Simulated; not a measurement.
# Angle-resolved view of trilayer SnSeS, part 3 of 4

How far below the vacuum do the levels of trilayer SnSeS lie, and where along the normal do they sit? Spin–orbit coupling is left out of the bands unless a step names it.

DFT, PBEsol, plane-wave PAW, default files, scalar-relativistic.

So far, gap on the k-mesh (eV): step 3 (relaxing the atoms) 0.772.

## (4) Layer-resolved bands, DOS and potential (continued)

Window up to 4.3 eV. Shell moments, by row:

```tsv
element	shell	occupied states an atom	centre of occupied part (eV)	rms width of occupied part (eV)	centre up to the window's top (eV)	rms width up to the window's top (eV)
S	3s	1.797	-11.11	2.947	-10.42	4.236
S	3p	4.508	-2.748	2.276	-2.136	2.676
Sn	5s	1.284	-7.831	2.93	-4.593	5.119
Sn	5p	2.041	-5.705	4.258	-3.139	5.588
Sn	4d	9.998	-21.16	1.063	-21.16	1.092
Se	4s	1.833	-11.33	2.821	-10.82	3.881
Se	4p	4.402	-2.456	2.35	-1.814	2.728
```

The spectra weight each projected shell by its atomic cross section (Dirac–Hartree–Slater) and angular factor, for linear light with the analyser at 10° from the polarisation. Broadening, on top of any smearing of the DOS itself: a Gaussian of 0.45 eV and a Lorentzian of 0.05 eV plus 0.05 times the binding energy (full widths), Fermi edge at 300 K. Each atom is damped by exp[−depth/(λ cos θ)], θ = 0° from the normal, λ from the universal curve. Curves are cut 10 eV under the photon energy, above any shell that the free atom's threshold puts out of reach, or at the lower edge of the window: 10.6 eV at 21.2 eV, 23.3 eV at 40.8 eV, 23.3 eV at 100 eV, 23.3 eV at 1486.7 eV and 23.3 eV at 9251.7 eV. Dipole terms alone, which is rough above 3 keV; no background, satellites or final-state effects.

How the area divides among the shells (%):

```tsv
shell	21.2 eV	40.8 eV	100 eV	1486.7 eV	9251.7 eV
S 3s	0.0	8.7	9.3	5.2	11.4
S 3p	39.5	5.4	21.2	2.4	0.6
Sn 5s	0.0	1.0	1.4	2.2	13.7
Sn 5p	6.9	2.0	0.3	1.9	5.2
Sn 4d	0.0	75.3	63.6	76.5	34.9
Se 4s	0.0	1.6	3.0	5.0	25.7
Se 4p	53.6	6.0	1.3	6.8	8.4
```

Cross sections used, in Mb an electron:

```tsv
shell	21.2 eV	40.8 eV	100 eV	1486.7 eV	9251.7 eV
S 3s	-	0.21	0.12	9.8e-4	1.0e-5
S 3p	1.1	0.14	0.13	2.5e-4	5.0e-7
Sn 5s	0.0091	0.048	0.032	6.1e-4	1.8e-5
Sn 5p	0.64	0.081	0.012	3.7e-4	5.4e-6
Sn 4d	-	1.2	0.20	0.0037	1.0e-5
Se 4s	-	0.075	0.065	0.0011	2.4e-5
Se 4p	2.0	0.14	0.027	6.9e-4	4.9e-6
```

Regions along c: top from 20.2 to 26.4 Å, middle from 13.2 to 17.6 Å, bottom from 4.3 to 10.6 Å.

States with weight above 0.08 nearest the zero at K of the zone, within the window kept, -7.6 to 4.6 eV (levels that the program groups as degenerate share a row):

```tsv
E (eV)	weight, total	weight, top	weight, middle	weight, bottom
-3.37	1.00	0.32	0.33	0.06
-1.95	1.00	0.14	0.34	0.23
-1.79	1.00	0.10	0.35	0.28
-1.18	1.00	0.29	0.10	0.23
-1.05	1.00	0.24	0.06	0.32
-0.50	1.00	0.24	0.38	0.07
-0.39	1.00	0.17	0.38	0.13
1.13	1.00	0.09	0.40	0.21
1.81	1.00	0.28	0.06	0.29
2.47	1.00	0.25	0.40	0.11
```

States with weight above 0.08 nearest the zero at Γ of the zone, within the window kept, -7.6 to 4.6 eV (levels that the program groups as degenerate share a row):

```tsv
E (eV)	weight, total	weight, top	weight, middle	weight, bottom
-1.42	2.00	0.00	0.09	0.32
-1.31	2.00	0.01	1.81	0.01
-1.29	1.00	0.29	0.11	0.24
-1.05	2.00	1.90	0.01	0.00
-0.45	2.00	0.01	0.74	1.13
-0.34	2.00	0.03	0.92	0.78
-0.33	1.00	0.27	0.30	0.14
-0.19	2.00	0.39	0.20	0.01
1.09	1.00	0.15	0.30	0.27
1.77	1.00	0.32	0.17	0.21
```

States with weight above 0.08 nearest the zero at M of the zone, within the window kept, -7.6 to 4.6 eV (levels that the program groups as degenerate share a row):

```tsv
E (eV)	weight, total	weight, top	weight, middle	weight, bottom
-2.11	1.00	0.33	0.30	0.14
-1.56	1.00	0.09	0.34	0.23
-1.06	1.00	0.05	0.25	0.40
-1.06	1.00	0.05	0.43	0.32
-0.89	1.00	0.48	0.15	0.03
-0.70	1.00	0.16	0.15	0.31
-0.40	1.00	0.23	0.34	0.05
0.71	1.00	0.06	0.11	0.51
0.92	1.00	0.32	0.42	0.03
1.19	1.00	0.31	0.40	0.09
```

The largest force component on a free atom is 0.089 eV/Å. The relaxation held a dispersion term that this run leaves out, so the two needn't agree; the term doesn't enter the levels.

## (5) Density and potential on the grid

The density, the localisation function and the potential are written on the grid, to look at the bonding.

The input, input.yaml:

```yaml
crystal:
  lattice:
    - [3.7602027099, 0.0, 0.0]
    - [-1.8801013549, 3.2564310701, 0.0]
    - [0.0, 0.0, 30.7632708151]
  atoms:
    - { symbol: S, position: [0.6666666667, 0.3333333333, 0.7297260005] }
    - { symbol: Sn, position: [0.3333333333, 0.6666666667, 0.6830761874] }
    - { symbol: Se, position: [0.0, 0.0, 0.631507233] }
    - { symbol: S, position: [0.6666666667, 0.3333333333, 0.5488419733] }
    - { symbol: Sn, position: [0.3333333333, 0.6666666667, 0.5021452236] }
    - { symbol: Se, position: [0.0, 0.0, 0.450708682] }
    - { symbol: S, position: [0.6666666667, 0.3333333333, 0.3687371113] }
    - { symbol: Sn, position: [0.3333333333, 0.6666666667, 0.3219685126] }
    - { symbol: Se, position: [0.0, 0.0, 0.2704066283] }
kpoints:
  mp_grid: { grid: [12, 12, 1] }
scf:
  occupations: { method: fermi_dirac, width: 0.02 }
  n_extra_bands: 9
hamiltonian:
  xc: pbesol
  pseudopotentials: { kind: paw }
output:
  forces: true
  write_density: true
  write_potential: true
  elf: true
  volumetric_format: npy
efield:
  axis: 3
  dipole_correction: true
```

Started as:

```bash
dft run input.yaml --threads 4 --pin off --max-ram 8192MiB --backend cpu --events-out ev --progress --plain --runs-dir out
```

Numbers of over 12 decimals in the logs are rounded to 6 here.

The program printed:

```text
[...]
Crystal: 9 atoms, lattice volume = 376.691 Å³
Basis set: ecut = 420 eV, 7351 PW (Γ), exchange–correlation on 54×54×432 points (8 copies of the dense FFT grid, shifted against one another)
Bands: 63, of which v1, the nominal top of the filled ones, is band 54 counted from 1 (53 counted from 0)
Symmetry: 6 space group operations
[...]
k-points: 19 of 144 (time reversal used)
[...]
SCF iter   1: F=—  HF=-36779.860972 eV  |F-HF|=—  |Δ(HF+E_count)|=         —  Δρ=3.22e-3  dr2=9.38e-2  ethr=1.77e-3  p=-0.047 e·Å  D=-2.27e-2 V/Å  ΔV_dip=0.70 eV  dr2_dipole=1.69e-2  V_vac-E_F(+/−)=5.97/5.27 eV  ⟨swp⟩=10.5  Hψ=5408  notcnv=0
[...]
SCF iter  10: F=-36779.837786 eV  HF=-36779.837786 eV  |F-HF|=4.04e-8  |Δ(HF+E_count)|=   3.43e-7  Δρ=1.92e-6  dr2=1.24e-8  ethr=9.26e-11  p=-0.038 e·Å  D=-1.83e-2 V/Å  ΔV_dip=0.56 eV  dr2_dipole=1.81e-10  V_vac-E_F(+/−)=5.96/5.39 eV  ⟨swp⟩=19.1  Hψ=9714  notcnv=0
SCF 1 converged in 10 iterations: F = -36779.837786 eV  dr2 = 1.24e-8
[...]
SCF converged after 10 iterations
Free energy (F): -36779.837786 eV
[...]
Internal energy: -36779.837786 eV  (E = F + TS)
E sigma→0 (E₀):  -36779.837786 eV
Fermi energy:    2.166471 eV
Dipole field:    D = -0.018344 V/Å  (p = -0.038188 e·Å, saw-weighted, corrected)
Work function:   Φ+ = 5.9570 eV   Φ− = 5.3927 eV
[...]
--- Forces (eV/Å), atoms counted from 1 ---
  atom   1  S     -0.00000000     0.00000000     0.06835364
  atom   2  Sn     0.00000000    -0.00000000     0.08941308
  atom   3  Se    -0.00000000    -0.00000000     0.01360563
  atom   4  S     -0.00000000     0.00000000     0.01359983
  atom   5  Sn    -0.00000000    -0.00000000     0.01289939
  atom   6  Se     0.00000000    -0.00000000    -0.01271671
  atom   7  S     -0.00000000     0.00000000    -0.01877569
  atom   8  Sn    -0.00000000    -0.00000000    -0.08106967
  atom   9  Se     0.00000000    -0.00000000    -0.08529816
  max |Σ_I F_I| component: 1.13e-5 eV/Å
--- Band table (eV; the first three rows and the last of 19) ---
  k-point 0: bands = [... 50 lower, 1.4615, 1.4719, 1.6165, 1.6165, 2.9002, 3.5794, 4.1416, 4.5889, ... 5 higher]
  k-point 1: bands = [... 50 lower, 1.3267, 1.4689, 1.6372, 1.6917, 3.4038, 3.8044, 4.1199, 5.0157, ... 5 higher]
  k-point 2: bands = [... 50 lower, 1.2170, 1.4353, 1.6367, 1.7345, 3.5647, 3.8805, 4.1680, 5.4137, ... 5 higher]
  k-point 18: bands = [... 50 lower, 0.6271, 0.7595, 1.3058, 1.4192, 2.9368, 3.6176, 4.2737, 6.5516, ... 5 higher]
```

The job ended after 14 s (4 threads of AMD EPYC 7B13 (Zen 3), shared host; peak memory 1.1 GiB).

Electrostatic potential energy in the ca plane at fractional y = 0.000, with atoms of Se within 0.2 Å of it. With pseudopotentials it is smooth inside the atoms' cores, unlike the true potential.

Values in eV, 6 rows by 16 columns, each cell a mean:
```
  8   8   8   8   3 -12 -10   4   6   6  -6 -12  -3   5   6   5
  8   8   8   8   6  -3  -1   1   4   6   3  -5   1   2   5   6
  8   8   8   8   7   6   2  -5   0   4   7   5  -2  -2   2   6
  8   8   8   8   7   5   2  -3   1   5   6   4  -1  -1   2   6
  8   8   8   8   6  -9  -5   3   5   6   0 -11   0   3   5   6
  8   8   8   8   2 -10 -10   4   6   7  -7  -8  -4   5   6   4
```
Columns run along c (16.0 Å, from fractional 0.09 to 0.61 of the cell; values clipped at the 3rd and 97th percentile), rows up along a (3.8 Å). Atoms in or near the plane, at fractional coordinates: Se at (0.45, 0.00), Se at (0.27, 0.00).

ELF in the ca plane at fractional y = 0.000, with atoms of Se within 0.2 Å of it. It is the smooth field of the valence electrons, not physical close to the nuclei.

Ten even steps from '0' (0.00) to '9' (0.87), each cell a mean:
```
00000000025899853786200000169963686310000048
00000000013689988875211110038988886211111026
00000000001468888763223443114788864223444212
00000000000123445432235777411245443235777510
00000000000000011222236898620011222235898730
00000000000001223332236888510122332235888620
00000000001246777653234665212567653224665311
00000000013589998874212222116898875212222114
00000000024799976885200000049976786310000038
00000000125899832676200000169941586300000049
```
Columns run along c (16.0 Å, from fractional 0.09 to 0.61 of the cell), rows up along a (3.8 Å). Atoms in or near the plane, at fractional coordinates: Se at (0.45, 0.00), Se at (0.27, 0.00).

Valence density in the ca plane at fractional y = 0.000, with atoms of Se within 0.2 Å of it. It is the smooth field of the valence electrons, not physical close to the nuclei.

Values in e/Å³, 6 rows by 16 columns, each cell a mean:
```
 0  0  0  0  0  7  3  0  0  0  1  9  0  0  0  0
 0  0  0  0  0  0  0  0  0  0  0  1  0  0  0  0
 0  0  0  0  0  0  0  0  0  0  0  0  0  0  0  0
 0  0  0  0  0  0  0  0  0  0  0  0  0  0  0  0
 0  0  0  0  0  1  1  0  0  0  0  1  0  0  0  0
 0  0  0  0  0 13  4  0  0  0  1 16  1  0  0  0
```
Columns run along c (16.0 Å, from fractional 0.09 to 0.61 of the cell), rows up along a (3.8 Å). Atoms in or near the plane, at fractional coordinates: Se at (0.45, 0.00), Se at (0.27, 0.00).

## (6) Constant-energy maps

Analysers record intensity over the zone at fixed energy, so the same weights are taken on a square grid of wave vectors.

input.yaml, the sections that differ from step 5:

```yaml
scf:
  occupations: { method: fermi_dirac, width: 0.02 }
  n_extra_bands: 12
output:
  forces: true
  write_potential: true
  volumetric_format: []
  eigenstates:
    kpoints:
      - [0.284248, -0.2619834, 0.0]
      - [0.3558232, -0.297771, 0.0]
      - [0.4273984, -0.3335586, 0.0]
      - [0.4989736, -0.3693462, 0.0]
      - [-0.4294512, -0.4051338, 0.0]
      - [-0.357876, -0.4409214, 0.0]
      # [... 113 more points ...]
      - [-0.0715752, 0.0357876, 0.0]
      - [0.0, 0.0, 0.0]
    e_range: [-3.0, 1.5]
    unfold:
      supercell_matrix: [[1, 0, 0], [0, 1, 0], [0, 0, 1]]
      layers:
        axis: 3
        edges: [0.140381, 0.34299, 0.427631, 0.572501, 0.657291, 0.859751]
# crystal, kpoints, hamiltonian, efield: as in step 5
```

The program printed:

```text
[...]
Crystal: 9 atoms, lattice volume = 376.691 Å³
Basis set: ecut = 420 eV, 7351 PW (Γ), exchange–correlation on 54×54×432 points (8 copies of the dense FFT grid, shifted against one another)
Bands: 66, of which v1, the nominal top of the filled ones, is band 54 counted from 1 (53 counted from 0)
Symmetry: 6 space group operations
[...]
k-points: 19 of 144 (time reversal used)
[...]
SCF iter   1: F=—  HF=-36779.861570 eV  |F-HF|=—  |Δ(HF+E_count)|=         —  Δρ=3.21e-3  dr2=9.32e-2  ethr=1.77e-3  p=-0.047 e·Å  D=-2.27e-2 V/Å  ΔV_dip=0.70 eV  dr2_dipole=1.67e-2  V_vac-E_F(+/−)=5.97/5.27 eV  ⟨swp⟩=9.4  Hψ=5527  notcnv=0  defer=3
[...]
SCF iter  10: F=-36779.837786 eV  HF=-36779.837786 eV  |F-HF|=4.81e-8  |Δ(HF+E_count)|=   3.41e-7  Δρ=2.07e-6  dr2=1.55e-8  ethr=9.26e-11  p=-0.038 e·Å  D=-1.83e-2 V/Å  ΔV_dip=0.56 eV  dr2_dipole=4.23e-11  V_vac-E_F(+/−)=5.96/5.39 eV  ⟨swp⟩=19.2  Hψ=10398  notcnv=0
SCF 1 converged in 10 iterations: F = -36779.837786 eV  dr2 = 1.55e-8
[...]
SCF converged after 10 iterations
Free energy (F): -36779.837786 eV
[...]
Internal energy: -36779.837786 eV  (E = F + TS)
E sigma→0 (E₀):  -36779.837786 eV
Fermi energy:    2.166466 eV
Dipole field:    D = -0.018338 V/Å  (p = -0.038175 e·Å, saw-weighted, corrected)
Work function:   Φ+ = 5.9569 eV   Φ− = 5.3928 eV
[...]
--- Forces (eV/Å), atoms counted from 1 ---
  atom   1  S     -0.00000000     0.00000000     0.06834674
  atom   2  Sn     0.00000000    -0.00000000     0.08942503
  atom   3  Se     0.00000000    -0.00000000     0.01359883
  atom   4  S      0.00000000     0.00000000     0.01360173
  atom   5  Sn    -0.00000000    -0.00000000     0.01289987
  atom   6  Se    -0.00000000    -0.00000000    -0.01271750
  atom   7  S      0.00000000     0.00000000    -0.01877226
  atom   8  Sn    -0.00000000     0.00000000    -0.08107435
  atom   9  Se     0.00000000    -0.00000000    -0.08529550
  max |Σ_I F_I| component: 1.26e-5 eV/Å
--- Band table (eV; the first three rows and the last of 19) ---
  k-point 0: bands = [... 50 lower, 1.4615, 1.4719, 1.6165, 1.6165, 2.9002, 3.5794, 4.1416, 4.5889, ... 8 higher]
  k-point 1: bands = [... 50 lower, 1.3267, 1.4689, 1.6373, 1.6917, 3.4038, 3.8044, 4.1199, 5.0157, ... 8 higher]
  k-point 2: bands = [... 50 lower, 1.2170, 1.4353, 1.6367, 1.7345, 3.5647, 3.8805, 4.1680, 5.4137, ... 8 higher]
  k-point 18: bands = [... 50 lower, 0.6271, 0.7595, 1.3058, 1.4192, 2.9368, 3.6176, 4.2737, 6.5516, ... 8 higher]
```

The job ended after 80 s (4 threads; peak memory 1.9 GiB; 5.3 min of CPU time).

A(k, E = -0.30 eV), top over kx and ky. Zero: valence-band maximum; centre [0, 0, 0]; axes [1, 0, 0], [0, 1, 0].

Ten even steps from '_' (0.16 eV⁻¹) to '@' (1.70 eV⁻¹):
```
@@--______..::::..__--__..::::..______--@@
::**==....::::..____::____..::::....==**::
::==**::::::::..____..____..::::::::**==::
::**--....::::..____::____..::::....--**::
@@--______..::--..__==__..--::..______--@@
**==..______::**##++##++##**::______..==**
--____..____--++----++----++--____..____--
::______..==**::::--::--::::**==..______::
::..______::@@==**++::++**==@@::______..::
::::....--**::++::------::++::**--....::::
::::::::**++::..**==@@==**..::++**::::::::
::::....--**::++::------::++::**--....::::
::..______::@@==**++::++**==@@::______..::
::______..==**::::--::--::::**==..______::
--____..____--++----++----++--____..____--
**==..______::**##++##++##**::______..==**
@@--______..::--..__==__..--::..______--@@
::**--....::::..____::____..::::....--**::
::==**::::::::..____..____..::::::::**==::
::**==....::::..____::____..::::....==**::
@@--______..::::..__--__..::::..______--@@
```
Columns: kx (Å⁻¹) from -1.20 to 1.20; rows upwards: ky (Å⁻¹) from -1.20 to 1.20.

A(k, E = -0.80 eV), top over kx and ky. Zero: valence-band maximum; centre [0, 0, 0]; axes [1, 0, 0], [0, 1, 0].

Ten even steps from '0' (0.25 eV⁻¹) to '9' (1.75 eV⁻¹):
```
213110002222200011312
255000001797100000552
374000002969200000473
235000000696000000532
312110013111310011213
316971346121643179613
429692366242663296924
216961321010123169612
001131231626132131100
000054202727202450000
000047329131923740000
000054202727202450000
001131231626132131100
216961321010123169612
429692366242663296924
316971346121643179613
312110013111310011213
235000000696000000532
374000002969200000473
255000001797100000552
213110002222200011312
```
Columns: kx (Å⁻¹) from -1.20 to 1.20; rows upwards: ky (Å⁻¹) from -1.20 to 1.20.

Levels are drawn here with a half width of 0.08 eV, so heights of A(k,E) don't compare between steps with other widths.

In the map at -0.30 eV the intensity peaks 0.53 Å⁻¹ from the map's centre (the map runs past the first zone), and 50 % of the points pass 30 % of that peak; the grid step of 0.12 Å⁻¹ is coarse against sharp contours.

[end of part 3 of 4]

[Logs are printed without paths, hosts, clocks, repeated set-up lines and the standing remarks that a program may print on its own settings, such as how far it seeks lower states.]

[Hosts, paths, dates, database ids (printed as entryN), source tags and the programs' standing remarks are cut or masked in the printed files.]

[Maps of the electrostatic potential energy from the program leave out the sawtooth potential of an applied field or a dipole correction, so their vacuum need not be flat; work functions include it.]
